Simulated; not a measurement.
**As2Ir (P2_1/c): H_i (antibonding, by As), q = −1**

Wanted: the geometry of H_i (antibonding, by As) at charge −1 in As2Ir (P2_1/c), and the states that it brings. We take a cell of 24 host atoms with 1 H put in.

Main program and level: unnamed code; plane-wave PAW DFT, PBEsol; relaxation and single points of a defect supercell at fixed charge in a uniform background.

### Step 1. The structure

The cell holds 25 atoms: 16 As, 8 Ir and 1 H. Its edges and angles: a = 8.659 Å, b = 6.735 Å, c = 8.581 Å, α = 67.6°, β = 72.6°, γ = 66.4°. It derives from As2Ir (space group P2_1/c). Nearest the centre at fractional (0.329, 0.240, 0.380): H25 at 0.00 Å, As13 at 1.51 Å, As11 at 1.95 Å, Ir19 at 1.96 Å, As3 at 2.41 Å, As7 at 2.64 Å, Ir24 at 2.76 Å, Ir22 at 2.86 Å. The cell carries charge −1.

The host's dielectric constants go in as inputs: principal values (18.99, 19.56, 22.36) for the electrons alone, principal values (26.64, 26.93, 29.56) with the ions, computed on the host (DFPT, PBEsol).

The cell's shortest repeat is 6.7 Å.

### Step 2. Geometry, PBEsol

Each atom starts 0.05 Å or so off its site in a random direction. Forces are taken at one point at (¼, ¼, ¼). The cell holds 1 electron more than the neutral one, with a uniform background that keeps it neutral on the whole.

Contents of qm1.relax/input.yaml:

```yaml
crystal:
  lattice:
    - [-2.40789204, 6.07657156, 5.6798892]
    - [3.65017187, 0.0, 5.6602695]
    - [6.05806391, 6.07657156, -0.0196197]
  atoms:
    - { symbol: As, position: [0.29715873, 0.57876461, 0.57552255] }
    - { symbol: As, position: [0.79715873, 0.0787646, 0.07552255] }
    - { symbol: As, position: [0.07552255, 0.54855412, 0.29715873] }
    - { symbol: As, position: [0.57552255, 0.04855412, 0.79715873] }
    - { symbol: As, position: [0.20284127, 0.9212354, 0.92447745] }
    - { symbol: As, position: [0.70284127, 0.4212354, 0.42447745] }
    - { symbol: As, position: [0.42447745, 0.95144588, 0.20284127] }
    - { symbol: As, position: [0.92447745, 0.45144588, 0.70284127] }
    - { symbol: As, position: [0.10886935, 0.07694027, 0.26130427] }
    - { symbol: As, position: [0.60886935, 0.57694027, 0.76130427] }
    - { symbol: As, position: [0.26130427, 0.05288612, 0.60886935] }
    - { symbol: As, position: [0.76130427, 0.55288612, 0.10886935] }
    - { symbol: As, position: [0.39113065, 0.42305973, 0.23869573] }
    - { symbol: As, position: [0.89113065, 0.92305973, 0.73869573] }
    - { symbol: As, position: [0.23869573, 0.44711388, 0.89113065] }
    - { symbol: As, position: [0.73869573, 0.94711388, 0.39113065] }
    - { symbol: Ir, position: [0.01031504, 0.78287588, 0.48981314] }
    - { symbol: Ir, position: [0.51031504, 0.28287588, 0.98981314] }
    - { symbol: Ir, position: [0.48981314, 0.21699594, 0.51031504] }
    - { symbol: Ir, position: [0.98981314, 0.71699594, 0.01031504] }
    - { symbol: Ir, position: [0.48968496, 0.71712412, 0.01018686] }
    - { symbol: Ir, position: [0.98968496, 0.21712412, 0.51018686] }
    - { symbol: Ir, position: [0.01018686, 0.28300406, 0.98968496] }
    - { symbol: Ir, position: [0.51018686, 0.78300406, 0.48968496] }
  supercell: [1, 1, 1]
  defects:
    - { interstitial: { symbol: H, position: [0.32942, 0.240022, 0.380176] } }
total_charge: -1
basis:
  ecutwfc: 420
  xc_grid: 2
hamiltonian:
  xc: pbesol
  pseudopotentials: { kind: paw, paw: { folder: soft_1 }, xc_functional: pbe }
kpoints:
  mp_grid: { grid: [1, 1, 1], shift: [0.25, 0.25, 0.25] }
scf:
  occupations: { method: fixed }
  max_iter: 60
output:
  forces: true
  charged_corrections:
    epsilon: [[19.36, 0.0, -0.27], [0.0, 22.36, 0.0], [-0.27, 0.0, 19.19]]
    static_epsilon: [[26.76, 0.0, -0.14], [0.0, 29.56, 0.0], [-0.14, 0.0, 26.81]]
relax:
  f_tol: 0.02
  max_steps: 80
  random_displacement: { amplitude: 0.05, seed: 1621 }
checkpoint:
  write: "../qm1.relax.run"
  compress: false
  write_wavefunctions: true
  write_every: 100000
```

Run with:

```console
$ dft run input.yaml --threads 8 --pin off --max-ram 15073MiB --backend cpu --events-out ev --progress --plain --runs-dir out
```

Numbers of over 12 decimals in the logs are rounded to 6 here.

The program printed:

```text
[... repeated set-up lines and file paths are left out, and long positions are rounded to six places ...]
Engine: dft, aarch64-unknown-linux-gnu
Pseudopotentials: kind: paw
Pseudopotential: As, paw, valence charge 15, recommended cutoff 420 eV (normal), soft_1/As.paw
Pseudopotential: Ir, paw, valence charge 17, recommended cutoff 420 eV (normal), soft_1/Ir.paw
Pseudopotential: H, paw, valence charge 1, recommended cutoff 420 eV (normal), soft_1/H.paw
Functional definition: PBEsol
  exchange = pbesol_x
  correlation = pbesol_c
Crystal: 25 atoms, lattice volume = 417.605 Å³
Basis set: ecut = 420 eV, 8179 PW (Γ), exchange–correlation on 120×96×120 points (8 copies of the dense FFT grid, shifted against one another)
Bands: 227, of which v1, the nominal top of the filled ones, is band 189 counted from 1 (188 counted from 0)
Symmetry: 1 space group operations
k-points: 1
Non-local potential: As, projectors of the file, l = 0: 2, l = 1: 2, l = 2: 3, l = 3: 1
Non-local potential: Ir, projectors of the file, l = 0: 3, l = 1: 2, l = 2: 2, l = 3: 1
Non-local potential: H, projectors of the file, l = 0: 2, l = 1: 1
PAW form: soft (Blöchl's): semilocal exchange-correlation on the pseudo side does not see the compensation charge
PAW frozen core: As, regenerated for the run's functional, and the local potential with it (the file was generated under x = pbe(κ = 0.804, μ = 0.219515), c = pbe(β = 0.066725))
PAW frozen core: Ir, regenerated for the run's functional, and the local potential with it (the file was generated under x = pbe(κ = 0.804, μ = 0.219515), c = pbe(β = 0.066725))
PAW one-centre angular grid: As, 590 points (default); XC on 64 Gauss nodes
PAW one-centre angular grid: Ir, 590 points (default); XC on 64 Gauss nodes
PAW one-centre angular grid: H, 110 points (default); XC on 64 Gauss nodes
Initial density: superposition of atomic densities (chi_scale 0.1, normalization cell, long waves kept (reshape's long-wave potential 0.00 eV rms))
Initial wavefunctions: pseudopotential atomic-orbital guess
Functional: x = pbesol(κ = 0.804, μ = 0.123457), c = pbesol(β = 0.046)
SCF iter   1: F=—  HF=-171424.105189 eV  |F-HF|=—  |Δ(HF+E_count)|=         —  Δρ=4.56e-2  dr2=8.24e0  ethr=3.10e-3  ⟨swp⟩=4.0  Hψ=621  notcnv=0  defer=35
preconditioner: auto → Resta (q_TF=auto, 2.683 Å⁻¹)  ε∞=6.7  [insulator: Δε(μ)=0.402 eV  Ē_g=9.483 eV  n_scr=138 (ndim 8)  ℏωp=22.5 eV  f_vac=0.000  ε∞_Penn≈6.7]
SCF iter   2: F=—  HF=-171422.426894 eV  |F-HF|=—  |Δ(HF+E_count)|=    1.68e0  Δρ=2.76e-2  dr2=2.32e0  ethr=2.18e-3  ⟨swp⟩=2.0  Hψ=255  notcnv=0  defer=35
SCF iter   3: F=—  HF=-171421.883556 eV  |F-HF|=—  |Δ(HF+E_count)|=   5.43e-1  Δρ=1.10e-2  dr2=1.17e0  ethr=6.13e-4  ⟨swp⟩=2.0  Hψ=381  notcnv=0  defer=33
SCF iter   4: F=—  HF=-171421.708655 eV  |F-HF|=—  |Δ(HF+E_count)|=   1.75e-1  Δρ=3.53e-3  dr2=1.17e-1  ethr=3.09e-4  ⟨swp⟩=2.0  Hψ=259  notcnv=0  defer=36
SCF iter   5: F=—  HF=-171421.699934 eV  |F-HF|=—  |Δ(HF+E_count)|=   8.72e-3  Δρ=1.66e-3  dr2=1.62e-2  ethr=3.08e-5  ⟨swp⟩=2.0  Hψ=254  notcnv=0  defer=36
SCF iter   6: F=—  HF=-171421.700001 eV  |F-HF|=—  |Δ(HF+E_count)|=   6.78e-5  Δρ=7.41e-4  dr2=4.12e-3  ethr=4.30e-6  ⟨swp⟩=2.0  Hψ=257  notcnv=0  defer=36
SCF iter   7: F=—  HF=-171421.699861 eV  |F-HF|=—  |Δ(HF+E_count)|=   1.41e-4  Δρ=2.87e-4  dr2=6.92e-4  ethr=1.09e-6  ⟨swp⟩=2.0  Hψ=257  notcnv=0  defer=36
SCF iter   8: F=—  HF=-171421.699840 eV  |F-HF|=—  |Δ(HF+E_count)|=   2.06e-5  Δρ=9.20e-5  dr2=6.14e-5  ethr=1.83e-7  ⟨swp⟩=2.0  Hψ=251  notcnv=0  defer=36
SCF iter   9: F=—  HF=-171421.699841 eV  |F-HF|=—  |Δ(HF+E_count)|=   5.03e-7  Δρ=5.25e-5  dr2=2.29e-5  ethr=1.62e-8  ⟨swp⟩=2.0  Hψ=349  notcnv=0  defer=36
SCF iter  10: F=-171421.699839 eV  HF=-171421.699840 eV  |F-HF|=1.03e-6  |Δ(HF+E_count)|=   8.03e-7  Δρ=1.74e-5  dr2=1.71e-6  ethr=2.65e-9  ⟨swp⟩=4.0  Hψ=612  notcnv=0
SCF 1 converged in 10 iterations: F = -171421.699839 eV  dr2 = 1.71e-6
  greatest PAW one-centre occupation: 1.000 electrons in one spin orbital (limit 2), on the Ir atom at site 22 (counted from 0), in its partial waves of l = 0
relax step   1: F+E_penalty+E_count = -171421.69983886 eV  Δ(F+E_penalty+E_count) = +0.000e0 eV  max|allowed force component| = 1.854e0 eV/Å  Δτ_max = 0.0000 Å  (10 SCF iters, dr2 threshold 1.00e-5 eV, accepted)
[... the SCF cycles and remarks between the steps are left out from here to the last step ...]
relax step   2: F+E_penalty+E_count = -171422.20120364 eV  Δ(F+E_penalty+E_count) = -5.014e-1 eV  max|allowed force component| = 1.344e0 eV/Å  Δτ_max = 0.1923 Å  (7 SCF iters, dr2 threshold 1.00e-4 eV, accepted)
relax step   3: F+E_penalty+E_count = -171422.73720395 eV  Δ(F+E_penalty+E_count) = -5.360e-1 eV  max|allowed force component| = 6.252e-1 eV/Å  Δτ_max = 0.1650 Å  (7 SCF iters, dr2 threshold 1.00e-4 eV, accepted)
relax step   4: F+E_penalty+E_count = -171422.81894458 eV  Δ(F+E_penalty+E_count) = -8.174e-2 eV  max|allowed force component| = 2.473e-1 eV/Å  Δτ_max = 0.1597 Å  (6 SCF iters, dr2 threshold 8.46e-5 eV, accepted)
relax step   5: F+E_penalty+E_count = -171422.84830689 eV  Δ(F+E_penalty+E_count) = -2.936e-2 eV  max|allowed force component| = 1.165e-1 eV/Å  Δτ_max = 0.1267 Å  (6 SCF iters, dr2 threshold 9.57e-6 eV, accepted)
relax step   6: F+E_penalty+E_count = -171422.86924346 eV  Δ(F+E_penalty+E_count) = -2.094e-2 eV  max|allowed force component| = 1.906e-1 eV/Å  Δτ_max = 0.1960 Å  (7 SCF iters, dr2 threshold 2.12e-6 eV, accepted)
relax step   7: F+E_penalty+E_count = -171422.76712945 eV  Δ(F+E_penalty+E_count) = +1.021e-1 eV  max|allowed force component| = 7.530e-1 eV/Å  Δτ_max = 0.2000 Å  (7 SCF iters, dr2 threshold 8.06e-6 eV, rejected (line search))
relax step   8: F+E_penalty+E_count = -171422.87904556 eV  Δ(F+E_penalty+E_count) = -9.802e-3 eV  max|allowed force component| = 5.751e-2 eV/Å  Δτ_max = 0.0977 Å  (10 SCF iters, accepted)
relax step   9: F+E_penalty+E_count = -171422.88067409 eV  Δ(F+E_penalty+E_count) = -1.629e-3 eV  max|allowed force component| = 2.490e-2 eV/Å  Δτ_max = 0.0542 Å  (7 SCF iters, accepted)
relax step  10: F+E_penalty+E_count = -171422.88143187 eV  Δ(F+E_penalty+E_count) = -7.578e-4 eV  max|allowed force component| = 1.050e-1 eV/Å  Δτ_max = 0.1165 Å  (10 SCF iters, accepted)
relax step  11: F+E_penalty+E_count = -171422.88375805 eV  Δ(F+E_penalty+E_count) = -2.326e-3 eV  max|allowed force component| = 6.000e-2 eV/Å  Δτ_max = 0.0126 Å  (6 SCF iters, dr2 threshold 2.07e-6 eV, accepted)
relax step  12: F+E_penalty+E_count = -171422.88718123 eV  Δ(F+E_penalty+E_count) = -3.423e-3 eV  max|allowed force component| = 1.040e-1 eV/Å  Δτ_max = 0.0593 Å  (7 SCF iters, dr2 threshold 1.18e-6 eV, accepted)
relax step  13: F+E_penalty+E_count = -171422.87779714 eV  Δ(F+E_penalty+E_count) = +9.384e-3 eV  max|allowed force component| = 2.735e-1 eV/Å  Δτ_max = 0.1973 Å  (8 SCF iters, dr2 threshold 3.53e-6 eV, rejected (line search))
relax step  14: F+E_penalty+E_count = -171422.89214581 eV  Δ(F+E_penalty+E_count) = -4.965e-3 eV  max|allowed force component| = 8.023e-2 eV/Å  Δτ_max = 0.0439 Å  (10 SCF iters, accepted)
relax step  15: F+E_penalty+E_count = -171422.89703939 eV  Δ(F+E_penalty+E_count) = -4.894e-3 eV  max|allowed force component| = 9.538e-2 eV/Å  Δτ_max = 0.0993 Å  (7 SCF iters, dr2 threshold 3.83e-6 eV, accepted)
relax step  16: F+E_penalty+E_count = -171422.88833690 eV  Δ(F+E_penalty+E_count) = +8.702e-3 eV  max|allowed force component| = 2.190e-1 eV/Å  Δτ_max = 0.1500 Å  (6 SCF iters, dr2 threshold 5.42e-6 eV, rejected (line search))
relax step  17: F+E_penalty+E_count = -171422.89934079 eV  Δ(F+E_penalty+E_count) = -2.301e-3 eV  max|allowed force component| = 4.504e-2 eV/Å  Δτ_max = 0.0611 Å  (8 SCF iters, accepted)
relax step  18: F+E_penalty+E_count = -171422.89933946 eV  Δ(F+E_penalty+E_count) = +1.327e-6 eV  max|allowed force component| = 4.055e-2 eV/Å  Δτ_max = 0.0420 Å  (7 SCF iters, dr2 threshold 4.53e-7 eV, rejected (line search))
SCF iter   1: F=—  HF=-171422.900145 eV  |F-HF|=—  |Δ(HF+E_count)|=         —  Δρ=7.30e-4  dr2=1.85e-3  ethr=4.77e-6  ⟨swp⟩=5.0  Hψ=421  notcnv=0  defer=36
SCF iter   2: F=—  HF=-171422.899963 eV  |F-HF|=—  |Δ(HF+E_count)|=   1.82e-4  Δρ=3.92e-4  dr2=5.16e-4  ethr=4.89e-7  ⟨swp⟩=1.0  Hψ=252  notcnv=0  defer=36
SCF iter   3: F=—  HF=-171422.899903 eV  |F-HF|=—  |Δ(HF+E_count)|=   5.97e-5  Δρ=2.19e-4  dr2=2.30e-4  ethr=1.36e-7  ⟨swp⟩=2.0  Hψ=255  notcnv=0  defer=33
SCF iter   4: F=—  HF=-171422.899845 eV  |F-HF|=—  |Δ(HF+E_count)|=   5.76e-5  Δρ=3.76e-5  dr2=6.11e-6  ethr=6.09e-8  ⟨swp⟩=2.0  Hψ=255  notcnv=0  defer=33
SCF iter   5: F=—  HF=-171422.899955 eV  |F-HF|=—  |Δ(HF+E_count)|=   1.09e-4  Δρ=2.30e-5  dr2=4.29e-6  ethr=1.62e-9  ⟨swp⟩=2.0  Hψ=270  notcnv=0  defer=33
SCF iter   6: F=—  HF=-171422.899954 eV  |F-HF|=—  |Δ(HF+E_count)|=   4.47e-7  Δρ=6.45e-6  dr2=1.98e-7  ethr=1.13e-9  ⟨swp⟩=2.0  Hψ=247  notcnv=0  defer=33
SCF iter   7: F=-171422.899954 eV  HF=-171422.899954 eV  |F-HF|=1.94e-8  |Δ(HF+E_count)|=   1.64e-8  Δρ=2.40e-6  dr2=3.54e-8  ethr=2.65e-11  ⟨swp⟩=4.0  Hψ=797  notcnv=0
SCF 19 converged in 7 iterations: F = -171422.899954 eV  dr2 = 3.54e-8
relax step  19: F+E_penalty+E_count = -171422.89995436 eV  Δ(F+E_penalty+E_count) = -6.136e-4 eV  max|allowed force component| = 6.858e-3 eV/Å  Δτ_max = 0.0206 Å  (7 SCF iters, accepted)
NSCF: frozen V_eff on 1 k-points
the band table was solved once a step of the walk had ended and its energy, with any forces and stress, was formed, with the checks that follow a solve (861 applications of the Hamiltonian). They found nothing against the state; [...]
SCF converged after 7 iterations
Free energy (F): -171422.899954 eV
Harris-Foulkes:  -171422.899954 eV  (|F-HF|=1.94e-8)
Internal energy: -171422.899954 eV  (E = F + TS)
E sigma→0 (E₀):  -171422.899954 eV
Fermi energy:    15.363626 eV
--- Per-component energies (eV) ---
  E_band       = -4664.129478
  E_kinetic    = 5942.879432
  E_local      = -40137.284882  (includes V_loc(G=0)·N_el)
  E_nonlocal   = -4708.100902
  E_hartree    = 20811.149419
  E_xc         = -2987.143708
  E_vxc        = -3277.458544  (∫ρ·V_xc dr)
  E_paw        = -104597.956797  (= ΣΔE_a)
  E_vpaw       = -4106.460174  (= ΣTr[D̂ρ^β])
  E_aug_tail   = 0.001765  (compensation charges beyond the density's cutoff)
  E_ewald      = -45764.029951
  E_core_change = 17.585668  (= ΣΔE_core)
  E_smearing   = -0.000000  (= −TS)
  E_closure    = -0.000000  (closes the sum)
  E_deformation_potential = -21.446902  (in the stress; not in F)
  Σ components = -171422.899954   (vs F -171422.899954, Δ=0.00e0)
--- Forces (eV/Å), atoms counted from 1 ---
  atom   1  As    -0.00126500     0.00034329    -0.00004952
  atom   2  As    -0.00364168     0.00685909     0.00435685
  atom   3  As     0.00295645    -0.00381907    -0.00317588
  atom   4  As    -0.00342900    -0.00393150     0.00063205
  atom   5  As     0.00232635    -0.00413922    -0.00127915
  atom   6  As     0.00009505     0.00101175    -0.00147258
  atom   7  As     0.00192459     0.00175193    -0.00272594
  atom   8  As    -0.00174785     0.00182985     0.00288012
  atom   9  As     0.00207527    -0.00110865    -0.00116217
  atom  10  As    -0.00150635    -0.00525626     0.00180236
  atom  11  As    -0.00027032     0.00378585     0.00431499
  atom  12  As    -0.00031909     0.00528495     0.00221628
  atom  13  As     0.00274892     0.00517998    -0.00049418
  atom  14  As    -0.00343741    -0.00232508    -0.00173105
  atom  15  As     0.00021964    -0.00413951    -0.00146628
  atom  16  As     0.00227900    -0.00121970    -0.00203334
  atom  17  Ir     0.00341496    -0.00374424    -0.00283904
  atom  18  Ir     0.00061798     0.00205892    -0.00144407
  atom  19  Ir     0.00049352     0.00379504     0.00496279
  atom  20  Ir    -0.00194854    -0.00247361     0.00023657
  atom  21  Ir     0.00056387    -0.00106715    -0.00254247
  atom  22  Ir    -0.00085386     0.00286275    -0.00038145
  atom  23  Ir     0.00147660     0.00076123     0.00024283
  atom  24  Ir    -0.00210765    -0.00062984    -0.00400085
  atom  25  H     -0.00066740    -0.00165521     0.00516207
  max |Σ_I F_I| component: 1.56e-5 eV/Å
--- Charged-cell corrections in eV (Makov–Payne, q = -1.000 e, ε = [[26.760, 0.000, -0.140], [0.000, 29.560, 0.000], [-0.140, 0.000, 26.810]]) ---
  F (periodic)     = -171422.899954  (uncorrected; the corrections below are reported, never added to it)
  E_corr1          = +0.098710  (monopole, q²α_M/2ε̄L, of the cell on which ε is isotropic)
  F Makov-Payne    = -171422.801244  (F + E_corr1; no measured alignment; for a localised charge, not one spread in a band: unchecked)
  no potential alignment in this run, which stands beside a crystal: run the host's input off dft write-host-input, and read the two finished runs by dft place-levels (neither reads a slab, a wire or a sheet, whose cell leaves a vacuum)
--- Band table (eV) ---
  k-point 0: bands = ["-77.3422", "-77.3119", "-77.3031", "-77.2765", [... 219 left out ...] "22.2007", "22.3227", "22.3824", "22.5070"]
--- Relaxed structure (19 steps of the walk, 15 accepted, 0 SCFs on fresh bases) ---
  F+E_penalty+E_count = -171422.89995436 eV   max|allowed force component| = 6.858e-3 eV/Å
  atoms:
    - { symbol: As, position: [0.283425, 0.588084, 0.584033] }
    - { symbol: As, position: [0.787997, 0.086847, 0.084958] }
    - { symbol: As, position: [0.068392, 0.560333, 0.299231] }
    - { symbol: As, position: [0.572499, 0.066716, 0.792842] }
    - { symbol: As, position: [0.200044, 0.925400, 0.918628] }
    - { symbol: As, position: [0.708849, 0.416182, 0.415714] }
    - { symbol: As, position: [0.416923, 0.945422, 0.206636] }
    - { symbol: As, position: [0.916582, 0.446562, 0.706886] }
    - { symbol: As, position: [0.104049, 0.083108, 0.262463] }
    - { symbol: As, position: [0.602074, 0.581471, 0.761891] }
    - { symbol: As, position: [0.263695, 0.058465, 0.607498] }
    - { symbol: As, position: [0.757086, 0.567512, 0.105596] }
    - { symbol: As, position: [0.379377, 0.447472, 0.230292] }
    - { symbol: As, position: [0.886620, 0.924587, 0.740359] }
    - { symbol: As, position: [0.232480, 0.442836, 0.895568] }
    - { symbol: As, position: [0.731916, 0.930689, 0.401314] }
    - { symbol: Ir, position: [0.002216, 0.781779, 0.496454] }
    - { symbol: Ir, position: [0.502840, 0.280002, 0.995737] }
    - { symbol: Ir, position: [0.485572, 0.240621, 0.508471] }
    - { symbol: Ir, position: [0.983307, 0.728010, 0.013737] }
    - { symbol: Ir, position: [0.487154, 0.735914, 0.001976] }
    - { symbol: Ir, position: [0.991279, 0.221552, 0.508286] }
    - { symbol: Ir, position: [0.005985, 0.281827, 0.989546] }
    - { symbol: Ir, position: [0.505851, 0.760279, 0.490639] }
    - { symbol: H, position: [0.480874, 0.150690, 0.357996] }
```

Run time: 46 s. Hardware: 8 threads of Arm Neoverse V2, shared host; peak memory 0.94 GiB; 5.2 min of CPU time.

The steps of the relaxation:

| step | energy less that of the first step (eV) | largest force component (eV/Å) |
| --- | --- | --- |
| 1 | 0.0000 | 1.8542 |
| 2 | -0.5014 | 1.3437 |
| 3 | -1.0374 | 0.6252 |
| 4 | -1.1191 | 0.2473 |
| 5 | -1.1485 | 0.1165 |
| 6 | -1.1694 | 0.1906 |
| 7 | -1.0673 | 0.7530 |
| 8 | -1.1792 | 0.0575 |
| 9 | -1.1808 | 0.0249 |
| 10 | -1.1816 | 0.1050 |
| 11 | -1.1839 | 0.0600 |
| 12 | -1.1873 | 0.1040 |
| 13 | -1.1780 | 0.2735 |
| 14 | -1.1923 | 0.0802 |
| 15 | -1.1972 | 0.0954 |
| 16 | -1.1885 | 0.2190 |
| 17 | -1.1995 | 0.0450 |
| 18 | -1.1995 | 0.0405 |
| 19 | -1.2001 | 0.0069 |

Relaxation steps 7, 13, 16, 18 were tried and not accepted.

The atoms that moved most (Å, from the sites as typed, ahead of the random displacement, the mean shift of all atoms taken out):

| atom | dx | dy | dz | length |
| --- | --- | --- | --- | --- |
| H25 | -0.823 | 0.780 | 0.346 | 1.186 |
| Ir24 | -0.065 | -0.026 | -0.162 | 0.177 |
| As13 | 0.068 | -0.128 | 0.063 | 0.158 |
| As16 | 0.020 | 0.015 | -0.141 | 0.143 |
| Ir19 | 0.087 | -0.043 | 0.101 | 0.140 |
| As1 | 0.120 | -0.038 | -0.035 | 0.131 |
| Ir21 | 0.027 | -0.071 | 0.083 | 0.113 |
| As2 | 0.110 | -0.004 | -0.016 | 0.112 |

Final coordinates:

```xyz
25
Lattice="-2.4079 6.0766 5.6799 3.6502 0.0000 5.6603 6.0581 6.0766 -0.0196" Properties=species:S:1:pos:R:3 pbc="T T T"
As    5.0023    5.2712    4.9271
As   -1.0657    5.3046    4.9656
As    3.6934    2.2339    3.5542
As    3.6681    8.2966    3.6138
As    8.4613    6.7977    6.3562
As    2.3307    6.8335    6.3737
As    3.6989    3.7891    7.7154
As    3.7054    9.8651    7.7199
As    1.6428    2.2271    1.0563
As    5.2883    8.2882    6.6960
As    3.2587    5.2939    1.8168
As    0.8882    5.2421    7.5104
As    2.1150    3.7047    4.6831
As    5.7252    9.8865   10.2548
As    6.4821    6.8547    3.8095
As    4.0660    6.8862    9.4173
Ir    5.8558    3.0302    4.4279
Ir    5.8435    9.1062    4.4214
Ir    2.7895    6.0404    4.1100
Ir    0.3729    6.0586    9.7055
Ir    1.5252    2.9722    6.9324
Ir    1.5010    9.1122    6.8744
Ir    7.0090    6.0494    1.6098
Ir    4.5294    6.0552    7.1669
H     1.5609    5.0975    3.5772
```

The largest force component ends at 0.0069 eV/Å, within the tolerance of 0.02 eV/Å. The energy fell by 1.20 eV, counted from the randomly displaced start.

Neighbours of H25 at the end:

| atom | distance (Å) |
| --- | --- |
| Ir19 | 1.638 |
| As13 | 1.863 |
| As16 | 2.131 |
| Ir24 | 2.381 |
| As11 | 2.454 |
| As7 | 2.513 |
| Ir18 | 2.859 |
| As2 | 2.978 |

[end of part 1 of 2]

[Logs are printed without paths, hosts, clocks, repeated set-up lines and the standing remarks that a program may print on its own settings, such as how far it seeks lower states.]

[Hosts, paths, dates, database ids (printed as entryN), source tags and the programs' standing remarks are cut or masked in the printed files.]

[A defect's name tells the site on which it was built; relaxed atoms can leave that site.]

[For some hosts the program warned that the k-mesh of the response run may be too coarse for force constants and the static dielectric constant; such warnings are not shown here.]
